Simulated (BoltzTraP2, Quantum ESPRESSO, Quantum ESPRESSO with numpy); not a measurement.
# MgS: deformation potentials from strained cells, part 2 of 2

What does a small strain do to the gap and valleys of MgS? The cell was relaxed beforehand at this level; its volume lies 0.9 % under that of the starting entry.

Quantum ESPRESSO 7.5; DFT PBEsol, scalar-relativistic, plane waves, GBRV ultrasoft pseudopotentials.

So far. Step 6 (Ground state of the strained cell: uniform, -1 %): The run ends at a pressure of 1.86 GPa. Step 8 (Ground state of the strained cell: along z, +1 %): The run ends at a pressure of -0.56 GPa.

### Step 10. Ground state of the strained cell: along z, -1 %

The same strain reversed: the difference of the two runs gives the linear term.

The cell differs from the one that the last finished run ended in (a 4.014 → 3.974 Å, b 4.014 → 3.974 Å, α 60.2 → 59.8°, β 60.2 → 59.8°, γ 59.7 → 60.3°).

scf.in reads:

```
&control
   calculation = 'scf'
   prefix = 'x'
   outdir = './tmp'
   pseudo_dir = './pseudo'
   tprnfor = .true.
   tstress = .true.
/
&system
   ibrav = 0
   nat = 2
   ntyp = 2
   ecutwfc = 45.0
   ecutrho = 270.0
   occupations = 'fixed'
   nbnd = 10
/
&electrons
   conv_thr = 1.0d-10
   mixing_beta = 0.7
   electron_maxstep = 100
/
ATOMIC_SPECIES
 Mg     24.3050  Mg.upf
 S      32.0600  S.upf
CELL_PARAMETERS angstrom
     0.000000000    2.824188178    2.795946296
     2.824188178    0.000000000    2.795946296
     2.824188178    2.824188178    0.000000000
ATOMIC_POSITIONS crystal
 Mg     0.000000000   0.000000000   0.000000000
 S      0.750000000   0.750000000   0.750000000
K_POINTS automatic
 6 6 6 0 0 0
```

Command:

```console
OMP_NUM_THREADS=1 mpirun -n 4 pw.x -nk 4 -in scf.in > scf.out
```

Log:

```text
[banner, memory and clock lines left out]
Program PWSCF v.7.5

     Message from routine setup:
     using ibrav=0 with symmetry is DISCOURAGED, use correct ibrav instead

     G-vector sticks info

     bravais-lattice index     =            0
     lattice parameter (alat)  =       7.5099  a.u.
     unit-cell volume          =     300.9835 (a.u.)^3
     number of atoms/cell      =            2
     number of atomic types    =            2
     number of electrons       =        16.00
[...]
atom    2 type  2   force =     0.00000000    0.00000000    0.00000000

     Total force =     0.000000     Total SCF correction =     0.000000

     Computing stress (Cartesian axis) and pressure

          total   stress  (Ry/bohr**3)                   (kbar)     P=        5.96
   0.00003647   0.00000000  -0.00000000            5.36        0.00       -0.00
   0.00000000   0.00003647   0.00000000            0.00        5.36        0.00
  -0.00000000   0.00000000   0.00004870           -0.00        0.00        7.16

     XML data file, charge density, pseudopotentials, collected wavefunctions
[key lines of the parts left out:]
!    total energy              =    -149.33461429 Ry
convergence has been achieved in   8 iterations
```

Elapsed: 3.7 s, on 4 MPI ranks of Arm Neoverse V2, shared host; peak memory 0.37 GiB.

The run ends at a pressure of 0.60 GPa.

### Step 11. Strained cell: along z, -1 %

bands.in reads:

```
&control
  verbosity = 'high'
   calculation = 'bands'
   prefix = 'x'
   outdir = './tmp'
   pseudo_dir = './pseudo'
/
&system
  nbnd = 16
   ibrav = 0
   nat = 2
   ntyp = 2
   ecutwfc = 45.0
   ecutrho = 270.0
   occupations = 'fixed'
/
&electrons
  diago_full_acc = .true.
  diago_thr_init = 1.0d-9
   conv_thr = 1.0d-10
   mixing_beta = 0.7
   electron_maxstep = 100
/
ATOMIC_SPECIES
 Mg     24.3050  Mg.upf
 S      32.0600  S.upf
CELL_PARAMETERS angstrom
     0.000000000    2.824188178    2.795946296
     2.824188178    0.000000000    2.795946296
     2.824188178    2.824188178    0.000000000
ATOMIC_POSITIONS crystal
 Mg     0.000000000   0.000000000   0.000000000
 S      0.750000000   0.750000000   0.750000000
K_POINTS crystal
 5
   0.000000000  0.000000000  0.000000000 1
   0.000000000  0.500000000  0.500000000 1
   0.500000000  0.000000000  0.500000000 1
   0.500000000  0.500000000  0.000000000 1
   0.000000000  0.000000000  0.000000000 1
```

Command:

```console
OMP_NUM_THREADS=1 mpirun -n 4 pw.x -nk 4 -in bands.in > bands.out
```

Log:

```text
[banner, memory and clock lines left out]
Program PWSCF v.7.5

     Atomic positions and unit cell read from directory:
     ./tmp/x.save/

     Message from routine setup:
     using ibrav=0 with symmetry is DISCOURAGED, use correct ibrav instead

     G-vector sticks info

     bravais-lattice index     =            0
     lattice parameter (alat)  =       7.5099  a.u.
     unit-cell volume          =     300.9835 (a.u.)^3
     number of atoms/cell      =            2
     number of atomic types    =            2
     number of electrons       =        16.00
[...]
k = 0.7036 0.0000 0.0000 (  1548 PWs)   bands (ev):

   -70.3002 -37.2676 -37.2675 -37.2657  -7.2875   0.1731   2.0360   2.0413
[...]
k = 0.0000 0.7036 0.0000 (  1548 PWs)   bands (ev):

[...]
k = 0.0000 0.0000 0.7107 (  1548 PWs)   bands (ev):

[...]
[... levels at further points cut ...]
          k = 0.0000 0.0000 0.0000 (  1471 PWs)   bands (ev):

   -70.3003 -37.2664 -37.2645 -37.2645  -8.2383   3.0788   3.0788   3.1047
     6.4646  10.9707  10.9707  10.9811  13.7457  13.9116  16.7855  16.8603

     XML data file, pseudopotentials, collected wavefunctions
```

Elapsed: 1.5 s, on 4 MPI ranks; peak memory 0.37 GiB.

From the highest filled level of the list; bands 1 to 8 are filled. Levels at the listed points:

```tsv
k1	k2	k3	band 6 (eV)	band 7 (eV)	band 8 (eV)	band 9 (eV)	band 10 (eV)	band 11 (eV)
0	0	0	-0.0259	-0.0259	0	3.36	7.866	7.866
0	0.5	0.5	-2.932	-1.069	-1.063	3.686	5.561	11.13
0.5	0	0.5	-2.932	-1.069	-1.063	3.686	5.561	11.13
0.5	0.5	0	-2.884	-1.115	-1.115	3.663	5.489	11.25
0	0	0	-0.0259	-0.0259	0	3.36	7.866	7.866
```

### Step 12. Ground state of the strained cell: shear along [111], +1 %

A shear along [111] gives the trigonal potential and C44. The ions follow it, since the sublattices can shift against each other.

The cell differs from the one that the last finished run ended in (a 3.974 → 4.034 Å, b 3.974 → 4.034 Å, c 3.994 → 4.034 Å, α 59.8 → 58.7°, β 59.8 → 58.7°, γ 60.3 → 58.7°).

relax.in reads:

```
&control
   calculation = 'relax'
   prefix = 'x'
   outdir = './tmp'
   pseudo_dir = './pseudo'
   tprnfor = .true.
   tstress = .true.
   forc_conv_thr = 2.0d-05
   etot_conv_thr = 1.0d-07
   nstep = 40
/
&system
   ibrav = 0
   nat = 2
   ntyp = 2
   ecutwfc = 45.0
   ecutrho = 270.0
   occupations = 'fixed'
   nbnd = 10
/
&electrons
   conv_thr = 1.0d-10
   mixing_beta = 0.7
   electron_maxstep = 100
/
&ions
/
ATOMIC_SPECIES
 Mg     24.3050  Mg.upf
 S      32.0600  S.upf
CELL_PARAMETERS angstrom
     0.056483764    2.852430060    2.852430060
     2.852430060    0.056483764    2.852430060
     2.852430060    2.852430060    0.056483764
ATOMIC_POSITIONS crystal
 Mg     0.000000000   0.000000000   0.000000000
 S      0.750000000   0.750000000   0.750000000
K_POINTS automatic
 6 6 6 0 0 0
```

Command:

```console
OMP_NUM_THREADS=1 mpirun -n 4 pw.x -nk 4 -in relax.in > relax.out
```

Log:

```text
[banner, memory and clock lines left out]
Program PWSCF v.7.5

     Message from routine setup:
     using ibrav=0 with symmetry is DISCOURAGED, use correct ibrav instead

     G-vector sticks info

     bravais-lattice index     =            0
     lattice parameter (alat)  =       7.6238  a.u.
     unit-cell volume          =     303.9331 (a.u.)^3
     number of atoms/cell      =            2
     number of atomic types    =            2
     number of electrons       =        16.00
[...]
Gradient error          =      2.3E-06 Ry/Bohr

     bfgs converged in   6 scf cycles and   5 bfgs steps
     (criteria: energy <  1.0E-07 Ry, force <  2.0E-05 Ry/Bohr)

     End of BFGS Geometry Optimization

     Final energy             =    -149.3343455106 Ry

     File ./tmp/x.bfgs deleted, as requested
Begin final coordinates

ATOMIC_POSITIONS (crystal)
Mg              -0.0018649824       -0.0018649824       -0.0018649824
S                0.7518649824        0.7518649824        0.7518649824
End final coordinates

     XML data file, charge density, pseudopotentials, collected wavefunctions
[key lines of the parts left out:]
!    total energy              =    -149.33434551 Ry
convergence has been achieved in   5 iterations
```

The job ended after 13 s (4 MPI ranks; peak memory 0.37 GiB; 53 s of CPU time).

The relaxation ends 1.9 meV an atom lower, with a largest force of 1.0e-4 eV/Å.

### Step 13. Strained cell: shear along [111], +1 %

bands.in, as its differences from that of step 11:

```diff
@@ -27,8 +27,8 @@
 CELL_PARAMETERS angstrom
-     0.000000000    2.824188178    2.795946296
-     2.824188178    0.000000000    2.795946296
-     2.824188178    2.824188178    0.000000000
+     0.056483764    2.852430060    2.852430060
+     2.852430060    0.056483764    2.852430060
+     2.852430060    2.852430060    0.056483764
 ATOMIC_POSITIONS crystal
- Mg     0.000000000   0.000000000   0.000000000
- S      0.750000000   0.750000000   0.750000000
+ Mg    -0.001864982  -0.001864982  -0.001864982
+ S      0.751864982   0.751864982   0.751864982
 K_POINTS crystal
```

Command:

```console
OMP_NUM_THREADS=1 mpirun -n 4 pw.x -nk 4 -in bands.in > bands.out
```

Log:

```text
[banner, memory and clock lines left out]
Program PWSCF v.7.5

     Atomic positions and unit cell read from directory:
     ./tmp/x.save/

     Message from routine setup:
     using ibrav=0 with symmetry is DISCOURAGED, use correct ibrav instead

     G-vector sticks info

     bravais-lattice index     =            0
     lattice parameter (alat)  =       7.6238  a.u.
     unit-cell volume          =     303.9331 (a.u.)^3
     number of atoms/cell      =            2
     number of atomic types    =            2
     number of electrons       =        16.00
[...]
k = 0.7144-0.0071-0.0071 (  1564 PWs)   bands (ev):

   -70.4130 -37.3809 -37.3793 -37.3764  -7.3457   0.1391   1.8712   2.0443
[...]
k =-0.0071 0.7144-0.0071 (  1564 PWs)   bands (ev):

[...]
k =-0.0071-0.0071 0.7144 (  1564 PWs)   bands (ev):

[...]
[... levels at further points cut ...]
          k = 0.0000 0.0000 0.0000 (  1519 PWs)   bands (ev):

   -70.4131 -37.3782 -37.3782 -37.3751  -8.2833   2.8884   3.0726   3.0726
     6.3242  10.6232  11.0060  11.0060  13.7369  13.7369  16.5954  16.8034

     XML data file, pseudopotentials, collected wavefunctions
```

The job ended after 1.6 s (4 MPI ranks; peak memory 0.37 GiB; 6.2 s of CPU time).

From the highest filled level of the list; bands 1 to 8 are filled. Levels at the listed points:

```tsv
k1	k2	k3	band 6 (eV)	band 7 (eV)	band 8 (eV)	band 9 (eV)	band 10 (eV)	band 11 (eV)
0	0	0	-0.1842	0	0	3.252	7.551	7.933
0	0.5	0.5	-2.933	-1.201	-1.028	3.63	5.487	10.98
0.5	0	0.5	-2.933	-1.201	-1.028	3.63	5.487	10.98
0.5	0.5	0	-2.933	-1.201	-1.028	3.63	5.487	10.98
0	0	0	-0.1842	0	0	3.252	7.551	7.933
```

### Step 14. Ground state of the strained cell: shear along [111], -1 %

The opposite sign, so that central differences cancel the even orders.

The cell differs from the one that the last finished run ended in (a 4.034 → 3.954 Å, b 4.034 → 3.954 Å, c 4.034 → 3.954 Å, α 58.7 → 61.3°, β 58.7 → 61.3°, γ 58.7 → 61.3°).

relax.in, as its differences from that of step 12:

```diff
@@ -31,5 +31,5 @@
 CELL_PARAMETERS angstrom
-     0.056483764    2.852430060    2.852430060
-     2.852430060    0.056483764    2.852430060
-     2.852430060    2.852430060    0.056483764
+    -0.056483764    2.795946296    2.795946296
+     2.795946296   -0.056483764    2.795946296
+     2.795946296    2.795946296   -0.056483764
 ATOMIC_POSITIONS crystal
```

Command:

```console
OMP_NUM_THREADS=1 mpirun -n 4 pw.x -nk 4 -in relax.in > relax.out
```

Log:

```text
[banner, memory and clock lines left out]
Program PWSCF v.7.5

     Message from routine setup:
     using ibrav=0 with symmetry is DISCOURAGED, use correct ibrav instead

     G-vector sticks info

     bravais-lattice index     =            0
     lattice parameter (alat)  =       7.4729  a.u.
     unit-cell volume          =     303.9319 (a.u.)^3
     number of atoms/cell      =            2
     number of atomic types    =            2
     number of electrons       =        16.00
[...]
Gradient error          =      9.2E-06 Ry/Bohr

     bfgs converged in   6 scf cycles and   5 bfgs steps
     (criteria: energy <  1.0E-07 Ry, force <  2.0E-05 Ry/Bohr)

     End of BFGS Geometry Optimization

     Final energy             =    -149.3343593819 Ry

     File ./tmp/x.bfgs deleted, as requested
Begin final coordinates

ATOMIC_POSITIONS (crystal)
Mg               0.0020488190        0.0020488190        0.0020488190
S                0.7479511810        0.7479511810        0.7479511810
End final coordinates

     XML data file, charge density, pseudopotentials, collected wavefunctions
[key lines of the parts left out:]
!    total energy              =    -149.33435938 Ry
convergence has been achieved in   3 iterations
```

It took 11 s on 4 MPI ranks; peak memory 0.37 GiB.

The relaxation ends 2.3 meV an atom lower, with a largest force of 4.1e-4 eV/Å.

### Step 15. Strained cell: shear along [111], -1 %

bands.in, as its differences from that of step 13:

```diff
@@ -27,8 +27,8 @@
 CELL_PARAMETERS angstrom
-     0.056483764    2.852430060    2.852430060
-     2.852430060    0.056483764    2.852430060
-     2.852430060    2.852430060    0.056483764
+    -0.056483764    2.795946296    2.795946296
+     2.795946296   -0.056483764    2.795946296
+     2.795946296    2.795946296   -0.056483764
 ATOMIC_POSITIONS crystal
- Mg    -0.001864982  -0.001864982  -0.001864982
- S      0.751864982   0.751864982   0.751864982
+ Mg     0.002048819   0.002048819   0.002048819
+ S      0.747951181   0.747951181   0.747951181
 K_POINTS crystal
```

Command:

```console
OMP_NUM_THREADS=1 mpirun -n 4 pw.x -nk 4 -in bands.in > bands.out
```

Log:

```text
[banner, memory and clock lines left out]
Program PWSCF v.7.5

     Atomic positions and unit cell read from directory:
     ./tmp/x.save/

     Message from routine setup:
     using ibrav=0 with symmetry is DISCOURAGED, use correct ibrav instead

     G-vector sticks info

     bravais-lattice index     =            0
     lattice parameter (alat)  =       7.4729  a.u.
     unit-cell volume          =     303.9319 (a.u.)^3
     number of atoms/cell      =            2
     number of atomic types    =            2
     number of electrons       =        16.00
[...]
k = 0.7002 0.0071 0.0071 (  1554 PWs)   bands (ev):

   -70.4131 -37.3814 -37.3780 -37.3774  -7.3456   0.1392   1.8691   2.0467
[...]
k = 0.0071 0.7002 0.0071 (  1554 PWs)   bands (ev):

[...]
k = 0.0071 0.0071 0.7002 (  1554 PWs)   bands (ev):

[...]
[... levels at further points cut ...]
          k = 0.0000 0.0000 0.0000 (  1525 PWs)   bands (ev):

   -70.4132 -37.3793 -37.3763 -37.3763  -8.2832   2.9534   2.9534   3.1271
     6.3256  10.7401  10.7401  11.1537  13.7373  13.7373  16.6082  16.7864

     XML data file, pseudopotentials, collected wavefunctions
```

The job ended after 1.3 s (4 MPI ranks; peak memory 0.37 GiB).

From the highest filled level of the list; bands 1 to 8 are filled. Levels at the listed points:

```tsv
k1	k2	k3	band 6 (eV)	band 7 (eV)	band 8 (eV)	band 9 (eV)	band 10 (eV)	band 11 (eV)
0	0	0	-0.1737	-0.1737	0	3.199	7.613	7.613
0	0.5	0.5	-2.988	-1.258	-1.08	3.575	5.433	10.93
0.5	0	0.5	-2.988	-1.258	-1.08	3.575	5.433	10.93
0.5	0.5	0	-2.988	-1.258	-1.08	3.575	5.433	10.93
0	0	0	-0.1737	-0.1737	0	3.199	7.613	7.613
```

### Step 16. Deformation potentials

Levels of different cells share no zero. Differences between bands need none; single edges are taken against the potential at the nuclei and a deep semicore band.

This step: DFT PBEsol, scalar-relativistic, plane waves, GBRV ultrasoft pseudopotentials (Quantum ESPRESSO with numpy post-processing).

This step gave:

```
bulk modulus                            : 58 GPa
conduction volume potential             : -1.833 eV, from the deepest semicore band
valence volume potential                : 3.029 eV, from the deepest semicore band
C11                                     : 70.8 GPa
C12                                     : 51.4 GPa
C44                                     : 28 GPa
shear deformation potential b           : -0.873 eV (Bir-Pikus, valence band at Γ)
shear deformation potential d           : -3.444 eV (Bir-Pikus, valence band at Γ)
Ξu of the X valleys                     : 2.265 eV, Herring-Vogt Xi_u of that conduction valley
effective acoustic potentials           : 1.83, 6.07 eV, electrons and holes, as the scattering model takes them: the volume part, with a shear part where a uniaxial potential or b and d were obtained; below cubic symmetry the r.m.s. over the strain directions that were run, each counted once
volume deformation potential of the gap : -4.862 eV, dE_gap/dlnV
pressure coefficient of the gap         : 83.8 meV/GPa
```

Central differences at +-0.01; hydro per unit volume strain; trig: xy = yz = xz; mean over a degenerate set; potential at the nuclei: smooth potential under a Gaussian of 0.2 Å, mean over atoms; neither reference gives absolute potentials. Deformation, by row:

```tsv
strain	band	point	kx (Å⁻¹)	ky (Å⁻¹)	kz (Å⁻¹)	dE/d(strain), from the electrostatic potential at the nuclei (eV)	the same from the deepest semicore band (eV)	lowest branch less the mean (eV)	highest branch less the mean (eV)
hydro	conduction	Γ	0	0	0	-2.916	-1.833	-	-
hydro	conduction	X	-1.112	0	0	2.816	3.9	-	-
hydro	valence	Γ	0	0	0	1.945	3.029	0	0
zz	conduction	Γ	0	0	0	-2.917	-1.829	-	-
zz	conduction	X	-1.112	0	0	2.058	3.146	-	-
zz	conduction	X	0	0	-1.112	4.323	5.411	-	-
zz	valence	Γ	0	0	0	1.944	3.032	-1.745	0.873
trig	conduction	Γ	0	0	0	-0.07	-0.074	-	-
trig	conduction	X	-1.112	0	0	0.01	0.007	-	-
trig	valence	Γ	0	0	0	-0.002	-0.005	-11.93	5.966
```

One per cent more volume, by uniform scaling, moves the gap of 3.33 eV by -49 meV.

### Step 17. What came out

```json
{
 "bulk modulus": "58 GPa",
 "conduction volume potential": "-1.833 eV, from the deepest semicore band",
 "valence volume potential": "3.029 eV, from the deepest semicore band",
 "C11": "70.8 GPa",
 "C12": "51.4 GPa",
 "C44": "28 GPa",
 "shear deformation potential b": "-0.873 eV (Bir-Pikus, valence band at Γ)",
 "shear deformation potential d": "-3.444 eV (Bir-Pikus, valence band at Γ)",
 "Ξu of the X valleys": "2.265 eV, Herring-Vogt Xi_u of that conduction valley",
 "effective acoustic potentials": "1.83, 6.07 eV, electrons and holes, as the scattering model takes them: the volume part, with a shear part where a uniaxial potential or b and d were obtained; below cubic symmetry the r.m.s. over the strain directions that were run, each counted once",
 "volume deformation potential of the gap": "-4.862 eV, dE_gap/dlnV",
 "pressure coefficient of the gap": "83.8 meV/GPa"
}
```

What this shows: The gap changes by -4.86 eV per unit of uniform volume strain, and by 84 meV per GPa of hydrostatic pressure. Uniform shrinking of the cell opens the gap. Strain of the matching symmetry splits the higher X valleys, which are nearly empty at low doping. Differences between bands need no reference. Shifts of a single edge depend on the reference, and neither one used here is absolute. Without spin–orbit coupling the valence top is threefold; the coupling would split off one band and change the heavy-hole masses.

[Launcher and loader lines and one remark on files are left out of these logs.]

[Logs are printed without paths, hosts, clocks, repeated set-up lines and the standing remarks that a program may print on its own settings, such as how far it seeks lower states.]

[Hosts, paths, dates, database ids (printed as entryN), source tags and the programs' standing remarks are cut or masked in the printed files.]
